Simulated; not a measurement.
# Localised basis functions on I-43d (COD entry) Si3N4, size series (28 atoms), part 3 of 3

Wanted: errors and times of a linear-scaling basis for I-43d (COD entry) Si3N4, size series (28 atoms). A setting counts as converged where the r.m.s. difference of forces stays under 1 % of the r.m.s. force.

Kohn-Sham DFT, PBE, PAW (set soft_2), plane waves.

So far. Step 12 (Another try, on a changed input): The fault in the input: an enormous U (hamiltonian.hubbard = {"sites": [{"species": "Si", "l": "p", "u_eff": 20.0}]}). The fix is to take out hamiltonian.hubbard. Step 13 (Changed: scf.convergence.dr2_threshold = 1e-08): Forces differ from the reference by 0.021 meV/Å r.m.s., 0.0022 % of their size, well within a tolerance of 1 %.

### 15. What the reference run shows

The comparisons rest on this run, so its electronic structure is set out here.

Length of the force by element:

```csv
element,coordination,atoms,mean length of the force (eV/Å),spread,least,most
N,all,16,1.28,0.702,0.485,2.91
Si,all,12,1.78,0.658,0.733,3.18
```

Löwdin charges by element (they lack the spilled electrons, 0.063 e an atom on average):

```csv
element,coordination,atoms,mean charge (e),spread,least,most
N,all,16,-0.948,0.0061,-0.963,-0.941
Si,all,12,1.41,0.01,1.40,1.43
```

Density of states as counts of states in windows of 1 eV (from the Fermi level), total and the larger projections:

```csv
from (eV),to (eV),total,N p,Si p,Si s,N s
-18,-17,4.4,0.1,0.9,1.3,2.1
-17,-16,5.4,0.2,1.2,1.1,2.9
-16,-15,10.2,0.3,2.4,1.4,6.0
-15,-14,11.7,0.1,3.3,0.2,8.0
-14,-11,0.0,0.0,0.0,0.0,0.0
-11,-10,0.2,0.1,0.0,0.1,0.0
-10,-9,3.3,2.0,0.2,1.1,0.1
-9,-8,9.8,5.7,1.3,2.2,0.5
-8,-7,5.8,3.5,0.9,0.9,0.4
-7,-6,8.8,5.7,2.2,0.5,0.3
-6,-5,13.5,9.3,3.1,0.4,0.6
-5,-4,14.6,10.9,2.9,0.3,0.3
-4,-3,10.5,8.7,1.4,0.1,0.2
-3,-2,11.5,10.0,0.8,0.1,0.3
-2,-1,8.4,7.6,0.4,0.0,0.2
-1,0,9.1,8.4,0.4,0.0,0.1
0,1,0.4,0.4,0.0,0.0,0.0
1,3,0.0,0.0,0.0,0.0,0.0
3,4,1.5,0.1,0.8,0.1,0.2
4,5,5.9,0.6,2.9,0.6,0.8
```

With fixed occupations the program's Fermi level is the highest filled level; weight inside the gap is the broadening of levels at its edges.

The levels nearest the highest filled one (over half full), pooled over k-points and spins:

```csv
level less the highest filled one (eV),occupation
-0.0543,2
-0.047,2
-0.0464,2
-0.0255,2
-0.0129,2
0,2
3.75,0
3.81,0
3.84,0
3.98,0
4.00,0
4.01,0
```

Valence density in the ac plane at fractional y = 0.254, with atoms of Si and N within 0.2 Å of it. It is the smooth field of the valence electrons, not physical close to the nuclei.

Values in e/Å³, 10 rows by 16 columns, each cell a mean:
```
0.2 0.2 0.2 0.1 0.1 0.1 0.1 0.2 0.2 0.2 0.1 0.1 0.1 0.2 0.3 0.2
0.2 0.5 0.8 1.0 0.8 0.3 0.1 0.1 0.1 0.1 0.2 0.6 1.0 1.0 0.7 0.3
0.3 0.7 1.8 3.2 2.9 1.1 0.3 0.1 0.1 0.1 0.5 1.8 3.2 2.5 1.1 0.4
0.1 0.3 1.0 2.1 1.8 0.7 0.2 0.1 0.1 0.1 0.3 1.0 1.8 1.4 0.5 0.2
0.1 0.1 0.3 0.5 0.5 0.3 0.1 0.1 0.1 0.1 0.2 0.3 0.5 0.4 0.2 0.1
0.1 0.1 0.2 0.5 0.7 0.6 0.3 0.1 0.1 0.2 0.4 0.7 0.7 0.4 0.2 0.1
0.1 0.1 0.4 1.5 2.8 2.2 0.8 0.3 0.2 0.5 1.5 2.7 2.3 0.9 0.2 0.1
0.1 0.1 0.4 1.4 2.6 2.2 1.1 0.5 0.3 0.7 1.7 2.7 2.2 0.8 0.2 0.1
0.1 0.1 0.1 0.3 0.5 0.5 0.5 0.2 0.1 0.3 0.5 0.5 0.4 0.2 0.1 0.1
0.3 0.2 0.1 0.1 0.1 0.1 0.2 0.3 0.3 0.3 0.2 0.1 0.1 0.1 0.2 0.2
```
Columns run along a (6.5 Å), rows up along c (6.5 Å). Atoms in or near the plane, at fractional coordinates: Si at (0.50, 0.13), Si at (0.00, 0.88), N at (0.28, 0.29), N at (0.72, 0.29), N at (0.22, 0.71).

Electrostatic potential energy in the ac plane at fractional y = 0.254, with atoms of Si and N within 0.2 Å of it. With pseudopotentials it is smooth inside the atoms' cores, unlike the true potential.

Ten even steps from '0' (-50 eV) to '9' (13 eV), each cell a mean:
```
247999999899999863
016999999999999840
026899999999998840
257547999999954663
786103999999720487
997204999999831589
999757999999876899
999877899999877899
998767899999766799
998877899999866899
999877899999878899
999842699998436999
999710388886104899
999842575467326999
999987851026779999
999999840015899999
999999851026999999
789999986568999987
```
Columns run along a (6.5 Å; values clipped at the 3rd and 97th percentile), rows up along c (6.5 Å). Atoms in or near the plane, at fractional coordinates: Si at (0.50, 0.13), Si at (0.00, 0.88), N at (0.28, 0.29), N at (0.72, 0.29), N at (0.22, 0.71).

Mean Löwdin charges: N -0.95, Si +1.41 e (they miss 1.4 % of the electrons, so they add up to more than the cell's charge). The largest share in the top eV of filled states is N p (95 % of the projected weight), and in the lowest eV of empty states Si p (59 % of the projected weight).

### 16. Distances and neighbours

These statistics describe the geometry on which the runs were made.

Density 3.43 g/cm³, 9.694 Å³ an atom.

Pair distribution functions g(r), in bins of 0.2 Å:

```csv
r (Å),total,N-N,N-Si,Si-Si
1.60,0.39,0.00,0.80,0.00
1.80,3.90,0.00,7.96,0.00
2.00,0.00,0.00,0.00,0.00
2.20,0.00,0.00,0.00,0.00
2.40,0.00,0.00,0.00,0.00
2.60,0.00,0.00,0.00,0.00
2.80,2.56,7.86,0.00,0.00
3.00,1.80,1.28,0.00,7.54
3.20,1.34,0.00,2.63,0.31
3.40,1.12,0.00,2.28,0.00
3.60,0.94,1.15,0.17,2.64
3.80,1.01,0.36,1.77,0.11
4.00,0.02,0.00,0.03,0.00
4.20,1.54,0.51,2.82,0.00
4.40,1.72,1.66,1.09,3.51
4.60,0.24,0.00,0.44,0.15
4.80,0.69,2.10,0.00,0.00
5.00,0.44,1.28,0.04,0.00
5.20,0.55,0.06,1.09,0.00
5.40,1.62,2.74,0.97,1.36
5.60,1.96,1.72,1.60,3.32
5.80,0.98,1.01,0.96,0.97
6.00,1.14,0.17,2.17,0.09
6.20,0.68,0.00,1.34,0.11
6.40,1.31,0.96,0.26,4.72
6.60,0.45,0.72,0.43,0.00
6.80,0.62,0.64,0.84,0.00
7.00,1.65,2.07,1.90,0.24
```

Bonds by pair of elements; cutoffs follow the first minimum of g(r), held within bounds set by covalent radii, and pairs that aren't listed don't count as bonded:

```csv
pair A-B,cutoff (Å),bonds,mean length (Å),spread (Å),shortest (Å),B about A,A about B
N-Si,2.22,48,1.75,0.036,1.67,3,4
```

How many atoms have how many bonded neighbours:

```csv
element,mean,3,4
N,3,16,0
Si,4,0,12
```

Rings of the network by King's shortest-path rule, up to 12 atoms, one path for each pair of neighbours; H, halogens, alkali and alkaline-earth atoms are left out, and the last column divides by all other atoms, bonded or not:

```csv
ring size (atoms),rings,per network atom
8,54,1.93
```

First main peaks of g(r), for some of the pairs, lie near 2.85 Å (N-N), 1.75 Å (N-Si) and 3.03 Å (Si-Si). Counting bonds as in the table, all N atoms have 3 and all Si atoms have 4 bonded neighbours. All rings counted have 8 atoms.

Local excerpt of 10 atoms (numbers count through the whole input) about Si11, which bears the longest force; x, y, z are measured from there.

```csv
atom,x,y,z,distance (Å),bonds,Löwdin charge (e),Fx,Fy,Fz (eV/Å)
Si11,0.00,0.00,0.00,0.00,4,1.43,-0.37,-0.90,3.03
N19,0.19,1.37,-0.93,1.67,3,-0.96,0.41,1.46,-0.95
N28,-0.14,-1.41,-0.95,1.71,3,-0.95,-0.77,-0.90,-0.36
N14,1.40,-0.23,1.08,1.78,3,-0.95,-0.32,0.52,-0.10
N21,-1.43,0.20,1.10,1.81,3,-0.95,1.43,-1.59,-0.29
Si4,-0.80,1.56,-2.34,2.92,4,1.41,-0.86,0.78,-0.76
Si6,1.61,2.41,-0.74,2.99,4,1.42,1.05,-0.80,-0.25
Si3,-2.40,1.55,0.88,2.99,4,1.41,-1.39,1.00,-0.75
Si5,-1.53,-2.46,-0.75,3.00,4,1.41,-1.54,0.57,1.02
Si2,0.81,-1.65,-2.39,3.01,4,1.40,0.55,0.16,-0.45
```

The column of bonds counts only the pairs N-Si within 2.22 Å; other neighbours, such as metal atoms beside each other in a compound, aren't counted, and periodic images can show an atom twice.

### 17. Summary of results

| Property | Result |
| --- | --- |
| free energy per atom | -492.8549 eV/atom |
| density | 3.433 g/cm³ |
| pressure | 2.743 GPa |
| r.m.s. force component | 0.96 eV/Å |
| gap (highest filled to lowest empty level) | 3.745 eV |
| wall time of the 11 DFT runs | 9.3 min |

In words: Against plane waves at 420 eV, the forces differ by 0.52 meV/Å (0.054 %) with support functions medium, and by 0.23 meV/Å in the closest run (support functions medium, radius 4.57 Å). At 28 atoms the fastest of the runs at a preset level, support functions medium, takes roughly 6.4 times the time of plane waves (whose run also made extra analyses, so the like-for-like ratio is larger), in 9 SCF cycles against 6. Differences between support functions and plane waves include what basis error the plane-wave run still has. As the radius goes from 3.28 to 4.57 Å, the force difference goes from 0.58 to 0.23 meV/Å, and the time from 39 s to 90 s.

Between filled and empty levels lie 3.75 eV on the run's k-points; the mesh holds the band edges only if they fold onto it, so the gap at this level can be narrower or closed, while semilocal functionals tend to narrow gaps against experiment. Counting bonds as in the table, all N atoms have 3 and all Si atoms have 4 bonded neighbours.

**Limits.** The geometry starts from published positions, was displaced at random and isn't relaxed at this level: its force components are 0.96 eV/Å r.m.s. The stress is far from hydrostatic: its diagonal is 0.4, 3.4, 4.4 GPa, compression counted positive. The pressure of 2.7 GPa belongs to a cell and atoms that aren't relaxed at this level.

Wall times in the study that this comes from, which may hold more runs than are used here (Si3N4, 28 atoms, k-mesh 2×2×2, cutoff 420 eV), all on 4 threads of Arm Neoverse V2, shared host:

| run | level | runs | wall time |
| --- | --- | --- | --- |
| SCF and DOS | PBE | 2 | 5.5 to 6.9 s each |
| SCF | PBE, low-accuracy support functions | 1 | 44 s |
| SCF | PBE, medium-accuracy support functions | 6 | 39 to 90 s each |
| SCF | PBE, high-accuracy support functions | 1 | 2.8 min |
| SCF (altered settings) | PBE+U | 1 | 4.8 s |

[Logs are printed without paths, hosts, clocks, repeated set-up lines and the standing remarks that a program may print on its own settings, such as how far it seeks lower states.]

[Hosts, paths, dates, database ids (printed as entryN), source tags and the programs' standing remarks are cut or masked in the printed files.]
